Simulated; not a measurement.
# V_Cl (site 1) (+1) in a 54-atom cell of K2SnCl6 (P2_1/c)

Aim: the structure, spin and electronic states of V_Cl (site 1) in K2SnCl6 (P2_1/c) with charge +1. The model is a cell of 54 host atoms with 1 Cl taken out.

Program: an electronic-structure code. Level of theory: plane-wave PAW DFT, PBEsol; relaxation and single points of a defect supercell at fixed charge in a uniform background. Results are calculated unless marked as measured.

## (1) The starting structure

The cell holds 53 atoms: 12 K, 6 Sn and 35 Cl. Its edges and angles: a = 15.861 Å, b = 10.129 Å, c = 12.111 Å, α = 66.5°, β = 120.6°, γ = 106.8°. It derives from K2SnCl6 (space group P2_1/c). Nearest the centre at fractional (0.389, 0.604, 0.242): Sn17 at 2.44 Å, K4 at 3.19 Å, K7 at 3.20 Å, Cl41 at 3.45 Å, Cl46 at 3.46 Å, Cl19 at 3.47 Å, Cl22 at 3.47 Å, Cl29 at 3.71 Å. The cell carries charge +1.

Known beforehand: the electronic dielectric constant, 2.87, and the static one, principal values (5.71, 6.14, 6.27), from a response run on this crystal (DFPT, PBEsol) at that run's own cell.

The cell's shortest repeat is 10.1 Å.

## (2) Relaxation, PBEsol

Each atom starts 0.05 Å or so off its site in a random direction. Forces are taken at one point at (¼, ¼, ¼). The cell holds 1 electron fewer than the neutral one, with a uniform background that keeps it neutral on the whole.

qp1.relax/input.yaml reads:

```yaml
crystal:
  lattice:
    - [14.09296941, 7.27671079, 0.02961497]
    - [-7.0464847, 7.27671079, -0.01480748]
    - [-6.96944623, 0.0, 9.90513841]
  atoms:
    - { symbol: K, position: [0.05718115, 0.38136179, 0.7491195] }
    - { symbol: K, position: [0.39051448, 0.04802845, 0.7491195] }
    - { symbol: K, position: [0.72384781, 0.71469512, 0.7491195] }
    - { symbol: K, position: [0.27615219, 0.28530488, 0.2508805] }
    - { symbol: K, position: [0.60948552, 0.95197155, 0.2508805] }
    - { symbol: K, position: [0.94281885, 0.61863821, 0.2508805] }
    - { symbol: K, position: [0.26481919, 0.79663787, 0.2491195] }
    - { symbol: K, position: [0.59815252, 0.46330454, 0.2491195] }
    - { symbol: K, position: [0.93148586, 0.12997121, 0.2491195] }
    - { symbol: K, position: [0.06851414, 0.87002879, 0.7508805] }
    - { symbol: K, position: [0.40184748, 0.53669546, 0.7508805] }
    - { symbol: K, position: [0.73518081, 0.20336213, 0.7508805] }
    - { symbol: Sn, position: [0.16666667, 0.33333333, 0.5] }
    - { symbol: Sn, position: [0.5, 0.0, 0.5] }
    - { symbol: Sn, position: [0.83333333, 0.66666667, 0.5] }
    - { symbol: Sn, position: [0.0, 0.0, 0.0] }
    - { symbol: Sn, position: [0.33333333, 0.66666667, 0.0] }
    - { symbol: Sn, position: [0.66666667, 0.33333333, 0.0] }
    - { symbol: Cl, position: [0.16615857, 0.55672598, 0.96869942] }
    - { symbol: Cl, position: [0.4994919, 0.22339265, 0.96869942] }
    - { symbol: Cl, position: [0.83282523, 0.89005931, 0.96869942] }
    - { symbol: Cl, position: [0.29228146, 0.90087267, 0.96415907] }
    - { symbol: Cl, position: [0.62561479, 0.56753934, 0.96415907] }
    - { symbol: Cl, position: [0.95894813, 0.23420601, 0.96415907] }
    - { symbol: Cl, position: [0.18423554, 0.59287992, 0.46869942] }
    - { symbol: Cl, position: [0.51756887, 0.25954658, 0.46869942] }
    - { symbol: Cl, position: [0.8509022, 0.92621325, 0.46869942] }
    - { symbol: Cl, position: [0.1490978, 0.07378675, 0.53130058] }
    - { symbol: Cl, position: [0.48243113, 0.74045342, 0.53130058] }
    - { symbol: Cl, position: [0.81576446, 0.40712008, 0.53130058] }
    - { symbol: Cl, position: [0.3301787, 0.97666716, 0.46415907] }
    - { symbol: Cl, position: [0.66351204, 0.64333383, 0.46415907] }
    - { symbol: Cl, position: [0.99684537, 0.3100005, 0.46415907] }
    - { symbol: Cl, position: [0.00315463, 0.6899995, 0.53584093] }
    - { symbol: Cl, position: [0.33648796, 0.35666617, 0.53584093] }
    - { symbol: Cl, position: [0.6698213, 0.02333284, 0.53584093] }
    - { symbol: Cl, position: [0.27771321, 0.72975885, 0.75807086] }
    - { symbol: Cl, position: [0.61104654, 0.39642552, 0.75807086] }
    - { symbol: Cl, position: [0.94437988, 0.06309219, 0.75807086] }
    - { symbol: Cl, position: [0.04105187, 0.76579399, 0.03584093] }
    - { symbol: Cl, position: [0.37438521, 0.43246066, 0.03584093] }
    - { symbol: Cl, position: [0.70771854, 0.09912733, 0.03584093] }
    - { symbol: Cl, position: [0.05562012, 0.93690781, 0.24192914] }
    - { symbol: Cl, position: [0.72228679, 0.27024115, 0.24192914] }
    - { symbol: Cl, position: [0.16717477, 0.10994069, 0.03130058] }
    - { symbol: Cl, position: [0.5005081, 0.77660735, 0.03130058] }
    - { symbol: Cl, position: [0.83384143, 0.44327402, 0.03130058] }
    - { symbol: Cl, position: [0.22726817, 0.2802039, 0.74192914] }
    - { symbol: Cl, position: [0.5606015, 0.94687056, 0.74192914] }
    - { symbol: Cl, position: [0.89393483, 0.61353723, 0.74192914] }
    - { symbol: Cl, position: [0.10606517, 0.38646277, 0.25807086] }
    - { symbol: Cl, position: [0.4393985, 0.05312944, 0.25807086] }
    - { symbol: Cl, position: [0.77273183, 0.7197961, 0.25807086] }
  host:
    repeats: [1, 1, 1]
    atoms:
      - { symbol: K, position: [0.05718115, 0.38136179, 0.7491195] }
      - { symbol: K, position: [0.39051448, 0.04802845, 0.7491195] }
      # ... 52 more atoms of the perfect host
total_charge: 1
basis:
  ecutwfc: 420
  xc_grid: 2
hamiltonian:
  xc: pbesol
kpoints:
  mp_grid: { grid: [1, 1, 1], shift: [0.25, 0.25, 0.25] }
scf:
  occupations: { method: fixed }
  max_iter: 100
output:
  forces: true
  charged_corrections:
    epsilon: 2.87
    static_epsilon: [[6.18, 0.0, -0.06], [0.0, 5.71, 0.0], [-0.06, 0.0, 6.23]]
    defect_position: [0.388953, 0.603574, 0.241929]
relax:
  f_tol: 0.02
  max_steps: 80
  random_displacement: { amplitude: 0.05, seed: 9272 }
checkpoint:
  write: "../qp1.relax.run"
  compress: false
  write_wavefunctions: true
  write_every: 100000
```

On the command line:

```console
> dft run input.yaml --threads 4 --pin off --max-ram 7536MiB --backend cpu --events-out ev --progress --plain --runs-dir out
```

Numbers of over 12 decimals in the logs are rounded to 6 here.

What it wrote:

```text
[... repeated set-up lines and file paths are left out, and long positions are rounded to six places ...]
Engine: dft, aarch64-unknown-linux-gnu
Pseudopotentials: kind: paw
Pseudopotential: K, paw, valence charge 9, recommended cutoff 420 eV (normal), K.paw
Pseudopotential: Sn, paw, valence charge 14, recommended cutoff 420 eV (normal), Sn.paw
Pseudopotential: Cl, paw, valence charge 7, recommended cutoff 420 eV (normal), Cl.paw
Functional definition: PBEsol
  exchange = pbesol_x
  correlation = pbesol_c
Crystal: 53 atoms, lattice volume = 1525.918 Å³
Basis set: ecut = 420 eV, 29843 PW (Γ), exchange–correlation on 216×144×162 points (8 copies of the dense FFT grid, shifted against one another)
Bands: 271, of which v1, the nominal top of the filled ones, is band 218 counted from 1 (217 counted from 0)
Symmetry: 1 space group operations
k-points: 1
Non-local potential: K, projectors of the file, l = 0: 3, l = 1: 2, l = 2: 2
Non-local potential: Sn, projectors of the file, l = 0: 2, l = 1: 2, l = 2: 2, l = 3: 2
Non-local potential: Cl, projectors of the file, l = 0: 2, l = 1: 2, l = 2: 2
PAW form: soft (Blöchl's): semilocal exchange-correlation on the pseudo side does not see the compensation charge
PAW frozen core: K, regenerated for the run's functional, and the local potential with it (the file was generated under x = pbe(κ = 0.804, μ = 0.219515), c = pbe(β = 0.066725))
PAW frozen core: Sn, regenerated for the run's functional, and the local potential with it (the file was generated under x = pbe(κ = 0.804, μ = 0.219515), c = pbe(β = 0.066725))
PAW frozen core: Cl, regenerated for the run's functional, and the local potential with it (the file was generated under x = pbe(κ = 0.804, μ = 0.219515), c = pbe(β = 0.066725))
PAW one-centre angular grid: K, 110 points (default); XC on 64 Gauss nodes
PAW one-centre angular grid: Sn, 590 points (default); XC on 64 Gauss nodes
PAW one-centre angular grid: Cl, 110 points (default); XC on 64 Gauss nodes
Initial density: superposition of atomic densities (neutral atoms scaled as one to the charged cell's electrons: chi_scale 0, normalization atom), corrected by the library's trained network
Initial wavefunctions: pseudopotential atomic-orbital guess
Functional: x = pbesol(κ = 0.804, μ = 0.123457), c = pbesol(β = 0.046)
SCF iter   1: F=—  HF=-91099.670583 eV  |F-HF|=—  |Δ(HF+E_count)|=         —  Δρ=4.25e-3  dr2=8.63e-1  ethr=1.77e-3  ⟨swp⟩=5.0  Hψ=801  notcnv=0  defer=50
preconditioner: auto → Resta (q_TF=auto, 2.214 Å⁻¹)  ε∞=2.9  [insulator: Δε(μ)=1.823 eV  Ē_g=12.869 eV  n_scr=286 (ndim 8)  ℏωp=17.8 eV  f_vac=0.083  ε∞_Penn≈2.9]
SCF iter   2: F=—  HF=-91099.440861 eV  |F-HF|=—  |Δ(HF+E_count)|=   2.30e-1  Δρ=1.70e-3  dr2=1.25e-1  ethr=1.98e-4  ⟨swp⟩=3.0  Hψ=501  notcnv=0  defer=51
SCF iter   3: F=—  HF=-91099.397149 eV  |F-HF|=—  |Δ(HF+E_count)|=   4.37e-2  Δρ=6.72e-4  dr2=2.06e-2  ethr=2.87e-5  ⟨swp⟩=3.0  Hψ=434  notcnv=0  defer=51
SCF iter   4: F=—  HF=-91099.391726 eV  |F-HF|=—  |Δ(HF+E_count)|=   5.42e-3  Δρ=1.98e-4  dr2=1.40e-3  ethr=4.73e-6  ⟨swp⟩=3.0  Hψ=500  notcnv=0  defer=51
SCF iter   5: F=—  HF=-91099.393577 eV  |F-HF|=—  |Δ(HF+E_count)|=   1.85e-3  Δρ=7.39e-5  dr2=1.48e-4  ethr=3.20e-7  ⟨swp⟩=2.0  Hψ=432  notcnv=0  defer=51
SCF iter   6: F=—  HF=-91099.393683 eV  |F-HF|=—  |Δ(HF+E_count)|=   1.07e-4  Δρ=2.98e-5  dr2=2.96e-5  ethr=3.39e-8  ⟨swp⟩=2.0  Hψ=432  notcnv=0  defer=51
SCF iter   7: F=-91099.393706 eV  HF=-91099.393701 eV  |F-HF|=4.97e-6  |Δ(HF+E_count)|=   1.81e-5  Δρ=1.20e-5  dr2=4.30e-6  ethr=2.29e-9  ⟨swp⟩=4.0  Hψ=887  notcnv=0
SCF 1 converged in 7 iterations: F = -91099.393706 eV  dr2 = 4.30e-6
  greatest PAW one-centre occupation: 0.994 electrons in one spin orbital (limit 2), on the Sn atom at site 14 (counted from 0), in its partial waves of l = 2
relax step   1: F+E_penalty+E_count = -91099.39370641 eV  Δ(F+E_penalty+E_count) = +0.000e0 eV  max|allowed force component| = 2.401e0 eV/Å  Δτ_max = 0.0000 Å  (7 SCF iters, dr2 threshold 1.00e-5 eV, accepted)
[... the SCF cycles and remarks between the steps are left out from here to the last step ...]
relax step   2: F+E_penalty+E_count = -91100.14739603 eV  Δ(F+E_penalty+E_count) = -7.537e-1 eV  max|allowed force component| = 5.196e-1 eV/Å  Δτ_max = 0.1933 Å  (5 SCF iters, dr2 threshold 1.00e-4 eV, accepted)
relax step   3: F+E_penalty+E_count = -91100.43899210 eV  Δ(F+E_penalty+E_count) = -2.916e-1 eV  max|allowed force component| = 2.470e-1 eV/Å  Δτ_max = 0.2000 Å  (7 SCF iters, dr2 threshold 1.69e-5 eV, accepted)
relax step   4: F+E_penalty+E_count = -91100.49014358 eV  Δ(F+E_penalty+E_count) = -5.115e-2 eV  max|allowed force component| = 7.004e-2 eV/Å  Δτ_max = 0.0796 Å  (6 SCF iters, dr2 threshold 3.81e-6 eV, accepted)
relax step   5: F+E_penalty+E_count = -91100.50757340 eV  Δ(F+E_penalty+E_count) = -1.743e-2 eV  max|allowed force component| = 7.571e-2 eV/Å  Δτ_max = 0.1840 Å  (8 SCF iters, accepted)
relax step   6: F+E_penalty+E_count = -91100.51942763 eV  Δ(F+E_penalty+E_count) = -1.185e-2 eV  max|allowed force component| = 3.764e-2 eV/Å  Δτ_max = 0.0502 Å  (6 SCF iters, dr2 threshold 4.61e-7 eV, accepted)
relax step   7: F+E_penalty+E_count = -91100.52593253 eV  Δ(F+E_penalty+E_count) = -6.505e-3 eV  max|allowed force component| = 2.027e-2 eV/Å  Δτ_max = 0.0763 Å  (7 SCF iters, accepted)
relax step   8: F+E_penalty+E_count = -91100.52925490 eV  Δ(F+E_penalty+E_count) = -3.322e-3 eV  max|allowed force component| = 5.415e-2 eV/Å  Δτ_max = 0.1197 Å  (8 SCF iters, accepted)
relax step   9: F+E_penalty+E_count = -91100.53075463 eV  Δ(F+E_penalty+E_count) = -1.500e-3 eV  max|allowed force component| = 3.487e-2 eV/Å  Δτ_max = 0.0432 Å  (6 SCF iters, dr2 threshold 8.51e-7 eV, accepted)
relax step  10: F+E_penalty+E_count = -91100.53335427 eV  Δ(F+E_penalty+E_count) = -2.600e-3 eV  max|allowed force component| = 3.026e-2 eV/Å  Δτ_max = 0.0612 Å  (6 SCF iters, dr2 threshold 5.04e-7 eV, accepted)
relax step  11: F+E_penalty+E_count = -91100.53488052 eV  Δ(F+E_penalty+E_count) = -1.526e-3 eV  max|allowed force component| = 1.050e-1 eV/Å  Δτ_max = 0.1572 Å  (8 SCF iters, accepted)
relax step  12: F+E_penalty+E_count = -91100.53781022 eV  Δ(F+E_penalty+E_count) = -2.930e-3 eV  max|allowed force component| = 5.723e-2 eV/Å  Δτ_max = 0.0210 Å  (4 SCF iters, dr2 threshold 8.29e-6 eV, accepted)
relax step  13: F+E_penalty+E_count = -91100.54211729 eV  Δ(F+E_penalty+E_count) = -4.307e-3 eV  max|allowed force component| = 9.841e-3 eV/Å  Δτ_max = 0.0739 Å  (6 SCF iters, dr2 threshold 9.73e-7 eV, accepted)
relax step  14: F+E_penalty+E_count = -91100.54211755 eV  Δ(F+E_penalty+E_count) = -2.582e-7 eV  max|allowed force component| = 9.877e-3 eV/Å  Δτ_max = 0.0000 Å  (3 SCF iters, accepted)
relax step  15: F+E_penalty+E_count = -91100.54225330 eV  Δ(F+E_penalty+E_count) = -1.357e-4 eV  max|allowed force component| = 6.633e-2 eV/Å  Δτ_max = 0.1443 Å  (8 SCF iters, accepted)
relax step  16: F+E_penalty+E_count = -91100.54351027 eV  Δ(F+E_penalty+E_count) = -1.257e-3 eV  max|allowed force component| = 2.015e-2 eV/Å  Δτ_max = 0.0474 Å  (5 SCF iters, dr2 threshold 4.40e-6 eV, accepted)
relax step  17: F+E_penalty+E_count = -91100.54369984 eV  Δ(F+E_penalty+E_count) = -1.896e-4 eV  max|allowed force component| = 9.308e-3 eV/Å  Δτ_max = 0.0095 Å  (5 SCF iters, accepted)
relax step  18: F+E_penalty+E_count = -91100.54387878 eV  Δ(F+E_penalty+E_count) = -1.789e-4 eV  max|allowed force component| = 6.458e-3 eV/Å  Δτ_max = 0.0210 Å  (6 SCF iters, accepted)
SCF iter   1: F=—  HF=-91100.543620 eV  |F-HF|=—  |Δ(HF+E_count)|=         —  Δρ=4.45e-4  dr2=3.10e-3  ethr=7.91e-6  ⟨swp⟩=6.0  Hψ=585  notcnv=0  defer=51
SCF iter   2: F=—  HF=-91100.542682 eV  |F-HF|=—  |Δ(HF+E_count)|=   9.38e-4  Δρ=1.81e-4  dr2=4.40e-4  ethr=7.12e-7  ⟨swp⟩=2.0  Hψ=437  notcnv=0  defer=51
SCF iter   3: F=—  HF=-91100.542543 eV  |F-HF|=—  |Δ(HF+E_count)|=   1.39e-4  Δρ=4.66e-5  dr2=3.04e-5  ethr=1.01e-7  ⟨swp⟩=2.0  Hψ=412  notcnv=0  defer=47
SCF iter   4: F=—  HF=-91100.543983 eV  |F-HF|=—  |Δ(HF+E_count)|=   1.44e-3  Δρ=1.12e-5  dr2=3.06e-6  ethr=6.98e-9  ⟨swp⟩=2.0  Hψ=440  notcnv=0  defer=47
SCF iter   5: F=—  HF=-91100.543983 eV  |F-HF|=—  |Δ(HF+E_count)|=   3.12e-7  Δρ=3.93e-6  dr2=2.97e-7  ethr=7.02e-10  ⟨swp⟩=2.0  Hψ=400  notcnv=0  defer=47
SCF iter   6: F=-91100.543983 eV  HF=-91100.543983 eV  |F-HF|=2.52e-8  |Δ(HF+E_count)|=   3.13e-7  Δρ=9.62e-7  dr2=2.32e-8  ethr=2.29e-11  ⟨swp⟩=5.0  Hψ=888  notcnv=0
SCF 19 converged in 6 iterations: F = -91100.543983 eV  dr2 = 2.32e-8
relax step  19: F+E_penalty+E_count = -91100.54398340 eV  Δ(F+E_penalty+E_count) = -1.046e-4 eV  max|allowed force component| = 5.312e-3 eV/Å  Δτ_max = 0.0292 Å  (6 SCF iters, accepted)
NSCF: frozen V_eff on 1 k-points
the band table was solved once a step of the walk had ended and its energy, with any forces and stress, was formed, with the checks that follow a solve (1355 applications of the Hamiltonian). They found nothing against the state; [...]
SCF converged after 6 iterations
Free energy (F): -91100.543983 eV
Harris-Foulkes:  -91100.543983 eV  (|F-HF|=2.52e-8)
Internal energy: -91100.543983 eV  (E = F + TS)
E sigma→0 (E₀):  -91100.543983 eV
Fermi energy:    1.541750 eV
--- Per-component energies (eV) ---
  E_band       = -3207.831247
  E_kinetic    = 9788.514529
  E_local      = -26768.969646  (includes V_loc(G=0)·N_el)
  E_nonlocal   = 1005.542698
  E_hartree    = 10992.925025
  E_xc         = -7560.372300
  E_vxc        = -6762.974297  (∫ρ·V_xc dr)
  E_paw        = -56039.503383  (= ΣΔE_a)
  E_vpaw       = -2455.798774  (= ΣTr[D̂ρ^β])
  E_aug_tail   = 0.003247  (compensation charges beyond the density's cutoff)
  E_ewald      = -22524.432938
  E_core_change = 5.748784  (= ΣΔE_core)
  E_smearing   = -0.000000  (= −TS)
  E_closure    = 0.000000  (closes the sum)
  E_deformation_potential = 9.911776  (in the stress; not in F)
  Σ components = -91100.543983   (vs F -91100.543983, Δ=0.00e0)
--- Forces (eV/Å), atoms counted from 1 ---
  atom   1  K     -0.00004644    -0.00128809    -0.00093665
  atom   2  K     -0.00124665     0.00021039     0.00006945
  [... 1 atom left out ...]
  atom   4  K      0.00009981     0.00079281    -0.00025786
  [... 2 atoms left out ...]
  atom   7  K     -0.00121803    -0.00039651     0.00046431
  [... 9 atoms left out ...]
  atom  17  Sn     0.00473114    -0.00531223     0.00188971
  [... 1 atom left out ...]
  atom  19  Cl    -0.00193082     0.00180544     0.00141947
  [... 2 atoms left out ...]
  atom  22  Cl    -0.00241420     0.00237305    -0.00387487
  [... 6 atoms left out ...]
  atom  29  Cl    -0.00062724    -0.00013227     0.00102982
  [... 2 atoms left out ...]
  atom  32  Cl    -0.00056655     0.00089115     0.00003152
  [... 2 atoms left out ...]
  atom  35  Cl     0.00002447    -0.00125660     0.00054395
  [... 5 atoms left out ...]
  atom  41  Cl    -0.00239506     0.00264787     0.00079801
  [... 4 atoms left out ...]
  atom  46  Cl     0.00072140     0.00030490     0.00014362
  [... 7 atoms left out ...]
  max |Σ_I F_I| component: 7.60e-6 eV/Å
--- Charged-cell corrections in eV (Makov–Payne, q = +1.000 e, ε = [[6.180, 0.000, -0.060], [0.000, 5.710, 0.000], [-0.060, 0.000, 6.230]]) ---
  F (periodic)     = -91100.543983  (uncorrected; the corrections below are reported, never added to it)
  E_corr1          = +0.288412  (monopole, q²α_M/2ε̄L, of the cell on which ε is isotropic)
  F Makov-Payne    = -91100.255571  (F + E_corr1; no measured alignment; for a localised charge, not one spread in a band: unchecked)
  no potential alignment in this run, which stands beside a crystal: run the host's input off dft write-host-input, and read the two finished runs by dft place-levels (neither reads a slab, a wire or a sheet, whose cell leaves a vacuum)
--- Band table (eV) ---
  k-point 0: bands = ["-25.9427", "-25.8110", "-25.8029", "-25.8018", [... 263 left out ...] "10.1315", "10.1664", "10.1830", "10.2056"]
--- Relaxed structure (19 steps of the walk, 19 accepted, 0 SCFs on fresh bases) ---
  F+E_penalty+E_count = -91100.54398340 eV   max|allowed force component| = 5.312e-3 eV/Å
  atoms:
    - { symbol: K, position: [0.054229, 0.378651, 0.740135] }
    - { symbol: K, position: [0.425659, 0.090675, 0.736942] }
    [... 1 atom left out ...]
    - { symbol: K, position: [0.228026, 0.239349, 0.246988] }
    [... 2 atoms left out ...]
    - { symbol: K, position: [0.252688, 0.807503, 0.258263] }
    [... 9 atoms left out ...]
    - { symbol: Sn, position: [0.329672, 0.669153, -0.016484] }
    [... 1 atom left out ...]
    - { symbol: Cl, position: [0.162726, 0.569712, 0.950071] }
    [... 2 atoms left out ...]
    - { symbol: Cl, position: [0.307477, 0.870926, 1.015986] }
    [... 6 atoms left out ...]
    - { symbol: Cl, position: [0.478233, 0.749203, 0.499556] }
    [... 2 atoms left out ...]
    - { symbol: Cl, position: [0.664307, 0.641858, 0.465778] }
    [... 2 atoms left out ...]
    - { symbol: Cl, position: [0.327615, 0.372120, 0.504498] }
    [... 5 atoms left out ...]
    - { symbol: Cl, position: [0.377715, 0.432881, 0.120606] }
    [... 4 atoms left out ...]
    - { symbol: Cl, position: [0.501768, 0.759531, 0.048126] }
    [... 7 atoms left out ...]
```

Wall time 3.8 min (4 threads of Arm Neoverse V2, shared host); peak memory 2.5 GiB; 15 min of CPU time.

Relaxation path:

```csv
step,energy less that of the first step (eV),largest force component (eV/Å)
1,0.0000,2.4007
2,-0.7537,0.5196
3,-1.0453,0.2470
4,-1.0964,0.0700
5,-1.1139,0.0757
6,-1.1257,0.0376
7,-1.1322,0.0203
8,-1.1355,0.0542
9,-1.1370,0.0349
10,-1.1396,0.0303
11,-1.1412,0.1050
12,-1.1441,0.0572
13,-1.1484,0.0098
14,-1.1484,0.0099
15,-1.1485,0.0663
16,-1.1498,0.0202
17,-1.1500,0.0093
18,-1.1502,0.0065
19,-1.1503,0.0053
```

The atoms that moved most (Å, from the sites as typed, ahead of the random displacement, the mean shift of all atoms taken out):

```csv
atom,dx,dy,dz,length
Cl41,-0.543,0.030,0.839,1.000
K4,-0.324,-0.682,-0.040,0.756
K2,0.283,0.569,-0.121,0.647
Cl22,0.068,-0.105,0.513,0.528
K11,0.322,0.116,-0.240,0.418
Cl29,0.104,0.036,-0.315,0.334
K7,-0.308,-0.007,0.089,0.320
Cl49,0.286,-0.137,0.005,0.317
```

The largest force component ends at 0.0053 eV/Å, within the tolerance of 0.02 eV/Å. The energy fell by 1.15 eV, counted from the randomly displaced start.

Neighbours of the ideal centre at the end:

```csv
atom,distance (Å)
Cl41,2.601
Sn17,2.612
Cl22,2.998
Cl46,3.301
Cl29,3.447
K7,3.509
Cl35,3.527
Cl19,3.580
```

(Continued in part 2 of 2.)

[Logs are printed without paths, hosts, clocks, repeated set-up lines and the standing remarks that a program may print on its own settings, such as how far it seeks lower states.]

[Hosts, paths, dates, database ids (printed as entryN), source tags and the programs' standing remarks are cut or masked in the printed files.]

[A defect's name tells the site on which it was built; relaxed atoms can leave that site.]

[For some hosts the program warned that the k-mesh of the response run may be too coarse for force constants and the static dielectric constant; such warnings are not shown here.]
